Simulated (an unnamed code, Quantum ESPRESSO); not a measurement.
The system is TlBr, space group Fm-3m.

It takes space group Fm-3m (No. 225, cubic). Conventional cell: a = 6.418 Å, b = 6.418 Å, c = 6.418 Å, α = 90.00°, β = 90.00°, γ = 90.00°. Nearest to Tl lie 6 Br at 3.21 Å. Nearest to Br lie 6 Tl at 3.21 Å. Farther neighbours and most contacts between anions are not listed.

```
Tl Br
1.0
    -3.20883    0.00000    3.20883
     0.00000    3.20883    3.20883
    -3.20883    3.20883    0.00000
Tl Br
1 1
Direct
  0.00000 0.00000 0.00000
  0.50000 0.50000 0.50000
```

Computed with Quantum ESPRESSO 8.0 development, patched: DFT LDA, scalar-relativistic, plane waves, PseudoDojo norm-conserving pseudopotentials. Run with cutoff 62 Ry, 6×6×6 k-mesh, fixed occupations, acoustic sum rule “simple”.

Degenerate modes summed, no LO-TO term.

Q: Give the infrared spectrum at this level of theory.

2 atoms give 3 optical modes at Γ; symmetry groups them and decides which can show, and 1 distinct line is stronger than 1 % of the strongest. The crystal has an inversion centre, so only odd (u) modes absorb infrared light. The strongest infrared line lies at 68 cm⁻¹ (T1u).

Infrared lines, with heights relative to the strongest:

```tsv
position (cm⁻¹)	lines merged	label	IR intensity, relative
68	3	T1u	100
```

Measured cost of this study's runs, whether or not they are used above (LDA, TlBr, 2 atoms, k-mesh 6×6×6, cutoff 62 Ry), on shared hosts:

| program | run | hardware | wall time |
| --- | --- | --- | --- |
| Quantum ESPRESSO's pw.x | SCF | 2 MPI ranks of AMD EPYC 9R14 (Zen 4) | 6.1 s |
| Quantum ESPRESSO's ph.x | phonons by linear response | 2 MPI ranks of AMD EPYC 9R14 (Zen 4) | 5.4 min |
| Quantum ESPRESSO's dynmat.x | zone-centre modes, IR and Raman | 1 thread of AMD EPYC 9R14 (Zen 4) | 0.65 s |

Each time is that of one step. Some steps read the files of earlier runs, which need not all be listed here.

[Host names and launcher messages were left out of these logs when they were recorded.]

[Logs are printed without paths, hosts, clocks, repeated set-up lines and the standing remarks that a program may print on its own settings, such as how far it seeks lower states.]

[Hosts, paths, dates, database ids (printed as entryN), source tags and the programs' standing remarks are cut or masked in the printed files.]
